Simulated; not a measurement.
## An electron started on one Mn atom in Na6MnCl8 (Fm-3m)

Aim: find out whether an added electron stays on one Mn atom in Na6MnCl8 (Fm-3m) by distorting the lattice there, how its energy compares with the band edge, and how the answer depends on the level of theory. The model is a cell of 60 host atoms.

Main program and level: unnamed code; plane-wave PAW DFT, PBEsol+U; relaxation of all atoms of a supercell at fixed charge in a uniform background; PAW set soft_1.

## Step 1: Set-up

The cell holds 60 atoms: 24 Na, 4 Mn and 32 Cl. Its edges and angles: a = 11.165 Å, b = 11.165 Å, c = 11.165 Å, α = 90.0°, β = 90.0°, γ = 90.0°. It derives from Na6MnCl8 (space group Fm-3m). Nearest the centre at fractional (0.500, 0.000, 0.500): Mn27 at 0.00 Å, Cl47 at 2.68 Å, Cl55 at 2.68 Å, Cl39 at 2.68 Å, Cl41 at 2.68 Å, Cl51 at 2.68 Å, Cl60 at 2.68 Å, Na3 at 3.95 Å. The cell carries charge −1.

Known beforehand: the electronic dielectric constant, 2.61, and the static one, 5.74, from a response run on this crystal (DFPT, PBEsol+U) at that run's own cell.

The cell's shortest repeat is 11.2 Å.

The centre named in tables marks the trial (one Mn atom), and distances without another origin count from it. The distances above are those of the displaced start. The host is magnetic; its moments were started ferromagnetic, high spin, and no other order was tried. Moments below are changes from the cell without the carrier.

## Step 2: Relaxation with the electron, PBEsol+U (7 eV)

A Hubbard term on the orbitals that would hold the carrier penalises fractional filling; its size is not known beforehand, so several values are tried from the same distorted start. U acts on Mn d 7.0 eV, through orthogonalised atomic orbitals. A carrier doesn't trap itself from the perfect lattice, where equivalent sites compete, so the atoms around the trial site start displaced and the site's starting moment is changed by the carrier's spin. The total moment is locked to the host's, changed by one carrier.

File qm1_M19_trap.U7relax/input.yaml:

```yaml
crystal:
  lattice:
    - [11.16471688, 0.0, 0.0]
    - [0.0, 11.16471688, 0.0]
    - [0.0, 0.0, 11.16471688]
  atoms:
    - { symbol: Na, position: [0.25, 0.0, 0.25] }
    - { symbol: Na, position: [0.25, 0.5, 0.75] }
    - { symbol: Na, position: [0.75, 0.0, 0.75] }
    - { symbol: Na, position: [0.75, 0.5, 0.25] }
    - { symbol: Na, position: [0.0, 0.25, 0.25] }
    - { symbol: Na, position: [0.0, 0.75, 0.75] }
    - { symbol: Na, position: [0.5, 0.25, 0.75] }
    - { symbol: Na, position: [0.5, 0.75, 0.25] }
    - { symbol: Na, position: [0.0, 0.25, 0.75] }
    - { symbol: Na, position: [0.0, 0.75, 0.25] }
    - { symbol: Na, position: [0.5, 0.25, 0.25] }
    - { symbol: Na, position: [0.5, 0.75, 0.75] }
    - { symbol: Na, position: [0.25, 0.0, 0.75] }
    - { symbol: Na, position: [0.25, 0.5, 0.25] }
    - { symbol: Na, position: [0.75, 0.0, 0.25] }
    - { symbol: Na, position: [0.75, 0.5, 0.75] }
    - { symbol: Na, position: [0.25, 0.25, 0.0] }
    - { symbol: Na, position: [0.25, 0.75, 0.5] }
    - { symbol: Na, position: [0.75, 0.25, 0.5] }
    - { symbol: Na, position: [0.75, 0.75, 0.0] }
    - { symbol: Na, position: [0.25, 0.25, 0.5] }
    - { symbol: Na, position: [0.25, 0.75, 0.0] }
    - { symbol: Na, position: [0.75, 0.25, 0.0] }
    - { symbol: Na, position: [0.75, 0.75, 0.5] }
    - { symbol: Mn, position: [0.0, 0.0, 0.0], spin: 5.0 }
    - { symbol: Mn, position: [0.0, 0.5, 0.5], spin: 5.0 }
    - { symbol: Mn, position: [0.5, 0.0, 0.5], spin: 4.0 }
    - { symbol: Mn, position: [0.5, 0.5, 0.0], spin: 5.0 }
    - { symbol: Cl, position: [0.25, 0.25, 0.25] }
    - { symbol: Cl, position: [0.25, 0.75, 0.75] }
    - { symbol: Cl, position: [0.75, 0.25, 0.75] }
    - { symbol: Cl, position: [0.75, 0.75, 0.25] }
    - { symbol: Cl, position: [0.25, 0.25, 0.75] }
    - { symbol: Cl, position: [0.25, 0.75, 0.25] }
    - { symbol: Cl, position: [0.75, 0.25, 0.25] }
    - { symbol: Cl, position: [0.75, 0.75, 0.75] }
    - { symbol: Cl, position: [0.0, 0.22894, 0.0] }
    - { symbol: Cl, position: [0.0, 0.72894, 0.5] }
    - { symbol: Cl, position: [0.5, 0.239688, 0.5] }
    - { symbol: Cl, position: [0.5, 0.72894, 0.0] }
    - { symbol: Cl, position: [0.260312, 0.0, 0.5] }
    - { symbol: Cl, position: [0.27106, 0.5, 0.0] }
    - { symbol: Cl, position: [0.77106, 0.0, 0.0] }
    - { symbol: Cl, position: [0.77106, 0.5, 0.5] }
    - { symbol: Cl, position: [0.22894, 0.0, 0.0] }
    - { symbol: Cl, position: [0.22894, 0.5, 0.5] }
    - { symbol: Cl, position: [0.739688, 0.0, 0.5] }
    - { symbol: Cl, position: [0.72894, 0.5, 0.0] }
    - { symbol: Cl, position: [0.0, 0.0, 0.77106] }
    - { symbol: Cl, position: [0.0, 0.5, 0.27106] }
    - { symbol: Cl, position: [0.5, 0.0, 0.260312] }
    - { symbol: Cl, position: [0.5, 0.5, 0.77106] }
    - { symbol: Cl, position: [0.0, 0.0, 0.22894] }
    - { symbol: Cl, position: [0.0, 0.5, 0.72894] }
    - { symbol: Cl, position: [0.5, 0.0, 0.739688] }
    - { symbol: Cl, position: [0.5, 0.5, 0.22894] }
    - { symbol: Cl, position: [0.0, 0.27106, 0.5] }
    - { symbol: Cl, position: [0.0, 0.77106, 0.0] }
    - { symbol: Cl, position: [0.5, 0.27106, 0.0] }
    - { symbol: Cl, position: [0.5, 0.760312, 0.5] }
  host:
    repeats: [1, 1, 1]
    atoms:
      - { symbol: Na, position: [0.25, 0.0, 0.25] }
      - { symbol: Na, position: [0.25, 0.5, 0.75] }
      # ... 58 more atoms of the perfect host
total_charge: -1
basis:
  ecutwfc: 420
  xc_grid: 2
hamiltonian:
  xc: pbesol
  hubbard:
    sites: [{ species: Mn, l: d, u_eff: 7.0 }]
    projectors: ortho-atomic
  pseudopotentials: { kind: paw, paw: { folder: soft_1 }, xc_functional: pbe }
kpoints:
  mp_grid: { grid: [1, 1, 1] }
magnetization:
  spin_polarized: true
  initial_magnetization: 19
  spin_locking: { lock_magnetization: hard }
scf:
  occupations: { method: fixed }
  max_iter: 100
output:
  forces: true
  charged_corrections:
    epsilon: 2.61
    static_epsilon: 5.74
    defect_position: [0.5, 0.0, 0.5]
relax:
  f_tol: 0.025
  max_steps: 60
  random_displacement: { amplitude: 0.02, seed: 2237 }
checkpoint:
  write: "../qm1_M19_trap.U7relax.run"
  compress: false
  write_wavefunctions: true
  write_every: 100000
```

The run is started by

```console
$ dft run input.yaml --threads 4 --pin off --max-ram 9420MiB --backend cpu --events-out ev --progress --plain --runs-dir out
```

Numbers of over 12 decimals in the logs are rounded to 6 here.

The program printed:

```text
[... repeated set-up lines and file paths are left out, and long positions are rounded to six places ...]
Engine: dft, aarch64-unknown-linux-gnu
Pseudopotentials: kind: paw
Pseudopotential: Na, paw, valence charge 9, recommended cutoff 420 eV (normal), soft_1/Na.paw
Pseudopotential: Mn, paw, valence charge 15, recommended cutoff 420 eV (normal), soft_1/Mn.paw
Pseudopotential: Cl, paw, valence charge 7, recommended cutoff 420 eV (normal), soft_1/Cl.paw
Functional definition: PBEsol
  exchange = pbesol_x
  correlation = pbesol_c
Crystal: 60 atoms, lattice volume = 1391.692 Å³
Basis set: ecut = 420 eV, 27201 PW (Γ), exchange–correlation on 150×150×150 points (8 copies of the dense FFT grid, shifted against one another)
Bands: 320, of which v1, the nominal top of the filled ones, is band 251 counted from 1 (250 counted from 0)
Symmetry: 1 space group operations
k-points: 1
Non-local potential: Na, projectors of the file, l = 0: 3, l = 1: 2, l = 2: 1
Non-local potential: Mn, projectors of the file, l = 0: 3, l = 1: 2, l = 2: 3, l = 3: 1
Non-local potential: Cl, projectors of the file, l = 0: 2, l = 1: 2, l = 2: 1
PAW form: soft (Blöchl's): semilocal exchange-correlation on the pseudo side does not see the compensation charge
PAW frozen core: Na, regenerated for the run's functional, and the local potential with it (the file was generated under x = pbe(κ = 0.804, μ = 0.219515), c = pbe(β = 0.066725))
PAW frozen core: Mn, regenerated for the run's functional, and the local potential with it (the file was generated under x = pbe(κ = 0.804, μ = 0.219515), c = pbe(β = 0.066725))
PAW frozen core: Cl, regenerated for the run's functional, and the local potential with it (the file was generated under x = pbe(κ = 0.804, μ = 0.219515), c = pbe(β = 0.066725))
PAW one-centre angular grid: Na, 110 points (default); XC on 64 Gauss nodes
PAW one-centre angular grid: Mn, 590 points (default); XC on 64 Gauss nodes
PAW one-centre angular grid: Cl, 110 points (default); XC on 64 Gauss nodes
Initial density: superposition of atomic densities (chi_scale 0.1, normalization cell, long waves kept (reshape's long-wave potential 0.07 eV rms))
Starting moments: Σ|m| = 19 μB on 4 of 60 sites
Initial wavefunctions: pseudopotential atomic-orbital guess
Functional: x = pbesol(κ = 0.804, μ = 0.123457), c = pbesol(β = 0.046)
SCF iter   1: F=—  HF=-84966.375066 eV  |F-HF|=—  |Δ(HF+E_count)|=         —  Δρ=5.32e-2 (↑4.30e-2 ↓5.32e-2)  dr2=1.36e2  dr2_m=8.89e-1  M=19.000 μB ∫|m|=19.001 μB  β_m=0.30  ethr=3.10e-3  ⟨swp⟩=4.0  Hψ=1888  notcnv=0  defer=112
preconditioner: auto → Resta (q_TF=auto, 2.301 Å⁻¹)  ε∞=3.6  [insulator: Δε(μ)=0.003 eV  Ē_g=10.331 eV  n_scr=256 (ndim 8)  ℏωp=16.6 eV  f_vac=0.039  ε∞_Penn≈3.6]
spin=Collinear: Resta preconditioning applied to the charge; magnetization (m = ρ↑ − ρ↓) channel mixes plain (no charge-response kernel on spin).
SCF iter   2: F=—  HF=-84939.434941 eV  |F-HF|=—  |Δ(HF+E_count)|=    2.69e1  Δρ=2.41e-2 (↑2.00e-2 ↓2.41e-2)  dr2=2.34e1  dr2_m=1.11e0  M=19.000 μB ∫|m|=20.381 μB  β_m=0.33  ethr=3.10e-3  ⟨swp⟩=4.0  Hψ=1364  notcnv=0  defer=114
SCF iter   3: F=—  HF=-84933.628291 eV  |F-HF|=—  |Δ(HF+E_count)|=    5.81e0  Δρ=1.41e-2 (↑1.24e-2 ↓1.41e-2)  dr2=8.65e0  dr2_m=7.53e-1  M=19.000 μB ∫|m|=20.426 μB  β_m=0.57  ethr=3.10e-3  ⟨swp⟩=2.0  Hψ=1154  notcnv=0  defer=125
SCF iter   4: F=—  HF=-84930.847250 eV  |F-HF|=—  |Δ(HF+E_count)|=    2.78e0  Δρ=3.66e-3 (↑2.93e-3 ↓3.66e-3)  dr2=9.15e-1  dr2_m=1.88e-2  M=19.000 μB ∫|m|=20.544 μB  β_m=0.63  ethr=1.73e-3  ⟨swp⟩=2.5  Hψ=1157  notcnv=0  defer=128
SCF iter   5: F=—  HF=-84930.581008 eV  |F-HF|=—  |Δ(HF+E_count)|=   2.66e-1  Δρ=1.66e-3 (↑1.66e-3 ↓1.15e-3)  dr2=1.64e-1  dr2_m=4.12e-3  M=19.000 μB ∫|m|=20.590 μB  β_m=0.71  ethr=1.83e-4  ⟨swp⟩=3.0  Hψ=1110  notcnv=0  defer=135
SCF iter   6: F=—  HF=-84930.550425 eV  |F-HF|=—  |Δ(HF+E_count)|=   3.06e-2  Δρ=5.33e-4 (↑5.33e-4 ↓4.54e-4)  dr2=1.78e-2  dr2_m=7.54e-4  M=19.000 μB ∫|m|=20.594 μB  β_m=0.74  ethr=3.27e-5  ⟨swp⟩=3.5  Hψ=1127  notcnv=0  defer=132
SCF iter   7: F=—  HF=-84930.552614 eV  |F-HF|=—  |Δ(HF+E_count)|=   2.19e-3  Δρ=1.61e-4 (↑1.51e-4 ↓1.61e-4)  dr2=2.29e-3  dr2_m=8.48e-5  M=19.000 μB ∫|m|=20.588 μB  β_m=0.87  ethr=3.56e-6  ⟨swp⟩=3.0  Hψ=1087  notcnv=0  defer=135
SCF iter   8: F=—  HF=-84930.552826 eV  |F-HF|=—  |Δ(HF+E_count)|=   2.12e-4  Δρ=8.35e-5 (↑8.35e-5 ↓5.50e-5)  dr2=3.31e-4  dr2_m=9.54e-6  M=19.000 μB ∫|m|=20.584 μB  β_m=0.91  ethr=4.57e-7  ⟨swp⟩=3.0  Hψ=1095  notcnv=0  defer=135
SCF iter   9: F=—  HF=-84930.553168 eV  |F-HF|=—  |Δ(HF+E_count)|=   3.42e-4  Δρ=3.01e-5 (↑2.96e-5 ↓3.01e-5)  dr2=4.31e-5  dr2_m=5.51e-6  M=19.000 μB ∫|m|=20.584 μB  β_m=0.95  ethr=6.61e-8  ⟨swp⟩=2.5  Hψ=1032  notcnv=0  defer=135
SCF iter  10: F=-84930.553246 eV  HF=-84930.553244 eV  |F-HF|=1.97e-6  |Δ(HF+E_count)|=   7.61e-5  Δρ=1.42e-5 (↑1.42e-5 ↓7.79e-6)  dr2=6.06e-6  dr2_m=3.63e-7  M=19.000 μB ∫|m|=20.584 μB  ethr=3.12e-9  ⟨swp⟩=5.0  Hψ=1966  notcnv=0
SCF 1 converged in 10 iterations: F = -84930.553246 eV  dr2 = 6.06e-6
  greatest PAW one-centre occupation: 1.000 electrons in one spin orbital (limit 2), on the Mn atom at site 27 (counted from 0), in its partial waves of l = 1
relax step   1: F+E_penalty+E_count = -84930.55324627 eV  Δ(F+E_penalty+E_count) = +0.000e0 eV  max|allowed force component| = 3.834e-1 eV/Å  Δτ_max = 0.0000 Å  (10 SCF iters, dr2 threshold 1.56e-5 eV, accepted)
[... the SCF cycles and remarks between the steps are left out from here to the last step ...]
relax step   2: F+E_penalty+E_count = -84930.70707949 eV  Δ(F+E_penalty+E_count) = -1.538e-1 eV  max|allowed force component| = 1.334e-1 eV/Å  Δτ_max = 0.1352 Å  (6 SCF iters, dr2 threshold 9.19e-6 eV, accepted)
relax step   3: F+E_penalty+E_count = -84930.72222847 eV  Δ(F+E_penalty+E_count) = -1.515e-2 eV  max|allowed force component| = 4.211e-3 eV/Å  Δτ_max = 0.0286 Å  (7 SCF iters, dr2 threshold 1.11e-6 eV, accepted)
iter 1 solved again at ethr=1.53e-11 eV; its pass at ethr=3.10e-3 eV (dr2=7.66e-8 eV) is discarded
SCF iter   1: F=—  HF=-84930.722228 eV  |F-HF|=—  |Δ(HF+E_count)|=         —  Δρ=8.87e-7 (↑8.87e-7 ↓7.54e-7)  dr2=7.64e-8  dr2_m=1.09e-9  M=19.000 μB ∫|m|=20.602 μB  β_m=0.30  ethr=1.53e-11  ⟨swp⟩=1.0  Hψ=1711  notcnv=0  defer=114
SCF iter   2: F=-84930.722228 eV  HF=-84930.722228 eV  |F-HF|=8.77e-9  |Δ(HF+E_count)|=   4.69e-9  Δρ=6.01e-7 (↑6.01e-7 ↓5.58e-7)  dr2=4.43e-8  dr2_m=4.35e-10  M=19.000 μB ∫|m|=20.602 μB  ethr=1.52e-11  ⟨swp⟩=3.0  Hψ=1340  notcnv=0
SCF 4 converged in 2 iterations: F = -84930.722228 eV  dr2 = 4.43e-8
relax step   4: F+E_penalty+E_count = -84930.72222849 eV  Δ(F+E_penalty+E_count) = -1.429e-8 eV  max|allowed force component| = 4.193e-3 eV/Å  Δτ_max = 0.0000 Å  (2 SCF iters, accepted)
NSCF: frozen V_eff on 1 k-points
the search or the solves at the SCF's close seem to have found levels that the self-consistency loop had missed (the run counts 2). By its estimate they hold under 1e-12 electrons; where the run keeps them, the occupations were computed again with them
SCF converged after 2 iterations
Magnetization: 19.0000 μB (260.0000 up, 241.0000 down)
Absolute magnetization: 20.6086 μB (∫|ρ↑−ρ↓|, with the PAW one-centre terms)
Spin contamination: 1.0332 ħ² per cell (⟨S²⟩ above its minimum at these occupations)
Per-site moments (μB) at R_I (Å): [(-0.00628652, 1.151216), (-0.00629346, 1.151388), (-0.00629211, 1.151383), [... 57 left out ...]
Free energy (F): -84930.722228 eV
Harris-Foulkes:  -84930.722228 eV  (|F-HF|=8.77e-9)
Internal energy: -84930.722228 eV  (E = F + TS)
E sigma→0 (E₀):  -84930.722228 eV
Fermi energy:    6.093965 (↑ 1.600299, ↓ 6.180040) eV
--- Per-component energies (eV) ---
  E_band       = -7523.860297
  E_kinetic    = 8870.670610
  E_local      = -57755.961553  (includes V_loc(G=0)·N_el)
  E_nonlocal   = 9582.510090
  E_hartree    = 20562.702106
  E_xc         = -4720.005545
  E_vxc        = -5410.219410  (∫ρ·V_xc dr)
  E_hubbard    = 2.494176  (on-site DFT+U / exact-exchange correction)
  E_vhub       = -67.401155  (the Hubbard potential's part of the band-sum identity)
  E_paw        = -32548.818791  (= ΣΔE_a)
  E_vpaw       = -3868.861621  (= ΣTr[D̂ρ^β])
  E_aug_tail   = 0.004787  (compensation charges beyond the density's cutoff)
  E_ewald      = -28928.819193
  E_core_change = 4.501084  (= ΣΔE_core)
  E_smearing   = -0.000000  (= −TS)
  E_closure    = 0.000000  (closes the sum)
  E_deformation_potential = -9.971348  (in the stress; not in F)
  Σ components = -84930.722228   (vs F -84930.722228, Δ=0.00e0)
--- Forces (eV/Å), atoms counted from 1 ---
  atom   1  Na    -0.00063099    -0.00032106     0.00011667
  atom   2  Na    -0.00186613     0.00015425    -0.00050866
  [... 16 atoms left out ...]
  atom  19  Na     0.00041930     0.00015337     0.00002776
  [... 4 atoms left out ...]
  atom  24  Na    -0.00088235     0.00054315     0.00050742
  [... 2 atoms left out ...]
  atom  27  Mn    -0.00063593    -0.00025660     0.00028971
  [... 11 atoms left out ...]
  atom  39  Cl     0.00074522     0.00369859    -0.00033873
  [... 1 atom left out ...]
  atom  41  Cl    -0.00257931     0.00013474    -0.00011756
  [... 5 atoms left out ...]
  atom  47  Cl     0.00378246     0.00078653     0.00054656
  [... 3 atoms left out ...]
  atom  51  Cl    -0.00045065     0.00051376    -0.00419228
  [... 3 atoms left out ...]
  atom  55  Cl     0.00122915    -0.00009834     0.00290927
  [... 4 atoms left out ...]
  atom  60  Cl    -0.00067850    -0.00338203    -0.00070304
  max |Σ_I F_I| component: 6.36e-5 eV/Å
--- Charged-cell corrections in eV (Makov–Payne, q = -1.000 e, ε = 5.740) ---
  F (periodic)     = -84930.722228  (uncorrected; the corrections below are reported, never added to it)
  E_corr1          = +0.318762  (monopole, q²α_M/2εL)
  F Makov-Payne    = -84930.403466  (F + E_corr1; no measured alignment; for a localised charge, not one spread in a band: unchecked)
  no potential alignment in this run, which stands beside a crystal: run the host's input off dft write-host-input, and read the two finished runs by dft place-levels (neither reads a slab, a wire or a sheet, whose cell leaves a vacuum)
--- Band table (eV) ---
  k-point 0 ↑: bands = ["-78.5431", "-78.5430", "-78.5429", "-78.5410", [... 312 left out ...] "10.8345", "10.8347", "10.8352", "10.8852"]
  k-point 0 ↓: bands = ["-73.5090", "-73.5090", "-73.5088", "-73.5071", [... 312 left out ...] "10.8323", "10.8330", "10.8331", "10.9728"]
Occupation matrices written to <dir>
--- The result so far, ahead of a search for a lower minimum behind the relaxation; the run's own can be another ---
--- Relaxed structure (4 steps of the walk, 4 accepted, 0 SCFs on fresh bases) ---
  F+E_penalty+E_count = -84930.72222849 eV   max|allowed force component| = 4.193e-3 eV/Å
  atoms:
    - { symbol: Na, position: [0.249809, -0.000235, 0.249912] }
    - { symbol: Na, position: [0.249813, 0.499816, 0.749979] }
    [... 16 atoms left out ...]
    - { symbol: Na, position: [0.749676, 0.249855, 0.499846] }
    [... 4 atoms left out ...]
    - { symbol: Na, position: [0.749869, 0.749850, 0.499886] }
    [... 2 atoms left out ...]
    - { symbol: Mn, position: [0.499738, -0.000179, 0.499931] }
    [... 11 atoms left out ...]
    - { symbol: Cl, position: [0.499668, 0.230776, 0.499906] }
    [... 1 atom left out ...]
    - { symbol: Cl, position: [0.268745, -0.000225, 0.499924] }
    [... 5 atoms left out ...]
    - { symbol: Cl, position: [0.730695, -0.000159, 0.499841] }
    [... 3 atoms left out ...]
    - { symbol: Cl, position: [0.499773, -0.000262, 0.268985] }
    [... 3 atoms left out ...]
    - { symbol: Cl, position: [0.499648, -0.000125, 0.730908] }
    [... 4 atoms left out ...]
    - { symbol: Cl, position: [0.499841, 0.768844, 0.500017] }
    [... 60 atoms left out ...]
```

Wall time 81 s (4 threads of Arm Neoverse V2, shared host); peak memory 2.5 GiB; 5.3 min of CPU time.

Relaxation path:

```csv
step,energy less that of the first step (eV),largest force component (eV/Å)
1,0.0000,0.3834
2,-0.1538,0.1334
3,-0.1690,0.0042
4,-0.1690,0.0042
```

The atoms that moved most (Å, from the sites as typed, ahead of the random displacement, the mean shift of all atoms taken out):

| atom | dx | dy | dz | length |
| --- | --- | --- | --- | --- |
| Cl51 | 0.001 | -0.001 | 0.098 | 0.098 |
| Cl39 | -0.001 | -0.098 | 0.000 | 0.098 |
| Cl41 | 0.097 | -0.001 | 0.000 | 0.097 |
| Cl47 | -0.097 | 0.000 | -0.001 | 0.097 |
| Cl60 | 0.001 | 0.097 | 0.001 | 0.097 |
| Cl55 | -0.001 | 0.000 | -0.097 | 0.097 |
| Cl56 | -0.001 | -0.001 | 0.024 | 0.024 |
| Cl38 | 0.001 | 0.024 | 0.000 | 0.024 |

The moves above count from the input, in which the atoms at the trial site were already displaced.

The atoms nearest to the centre after the run:

| atom | distance (Å) |
| --- | --- |
| Mn27 | 0.004 |
| Cl47 | 2.576 |
| Cl39 | 2.577 |
| Cl55 | 2.578 |
| Cl51 | 2.579 |
| Cl60 | 2.581 |
| Cl41 | 2.582 |
| Na3 | 3.943 |
| Na19 | 3.944 |
| Na7 | 3.945 |
| Na11 | 3.946 |
| Na15 | 3.947 |
| Na24 | 3.947 |
| Na12 | 3.948 |
| Na21 | 3.948 |
| Na8 | 3.949 |

The sizes of all changes add to about 0.2 μB, shared by more than 30 atoms in effect: the carrier has spread out.

## Step 3: The states that it is compared with

Its energy has a meaning only beside the cell without the carrier and the carrier left in the undistorted cell, under the same functional.

Times on 4 threads of Arm Neoverse V2, shared host:

```csv
charge,start,kind,largest change of a moment (μB),time
0,ideal sites,relaxation,-,57 s
−1,the relaxed neutral cell,single point,0.01,33 s
```

(Part 1 of 2 ends here.)

[Logs are printed without paths, hosts, clocks, repeated set-up lines and the standing remarks that a program may print on its own settings, such as how far it seeks lower states.]

[Hosts, paths, dates, database ids (printed as entryN), source tags and the programs' standing remarks are cut or masked in the printed files.]

[For some hosts the program warned that the k-mesh of the response run may be too coarse for force constants and the static dielectric constant; such warnings are not shown here.]
